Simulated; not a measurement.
Rows from a G0W0 calculation on LaRhO3 (Pnma) (G0W0 on LDA, plane waves, PAW; 2×2×2 mesh, 935 empty bands, screening to 140 eV), in eV. Spin-orbit coupling is left out.

| row | k | band | start | Σx | Σc at the solution | Vxc |
| --- | --- | --- | --- | --- | --- | --- |
| A | Γ | v3 | 13.244 | -29.877 | 4.810 | -25.168 |
| B | Γ | c1 | 14.257 | -23.546 | -2.257 | -26.517 |
| C | Γ | v2 | 13.491 | -29.562 | 4.076 | -25.647 |
| D | Γ | c3 | 14.397 | -23.583 | -2.227 | -26.523 |
| E | Γ | c2 | 14.293 | -23.119 | -2.439 | -26.283 |
| F | Γ | v1 | 13.717 | -30.170 | 4.387 | -25.919 |

Q: Give the quasiparticle energies and the shift of each level.

The quasiparticle equation reads E = start + Σx + Σc(E) − Vxc.

| row | E (eV) | shift (eV) |
| --- | --- | --- |
| A | 13.345 | +0.101 |
| B | 14.970 | +0.714 |
| C | 13.652 | +0.161 |
| D | 15.110 | +0.713 |
| E | 15.018 | +0.725 |
| F | 13.853 | +0.136 |

The gap over the computed points goes from 0.54 eV to 1.12 eV.

Limits: not at the basis limit; f levels unsure; no spin polarisation; d states lean on the start; no spin-orbit coupling; coarse k mesh.

Measured cost: 15 s on 1 × NVIDIA GB200 (shared by up to 2 runs) with 24 threads of Arm Neoverse V2, shared host (G0W0, LDA, LaRhO3, 20 atoms, k-mesh 2×2×2, cutoff 420 eV, 935 empty bands, screening cutoff 140 eV, contour deformation).

[Runs of the session that timed out or met a known fault of the program may be left out.]

[Cells called generated may have been cut or substituted from an entry of the Crystallography Open Database or the Materials Project.]

[Hosts, paths, dates, database ids (printed as entryN), source tags and the programs' standing remarks are cut or masked in the printed files.]
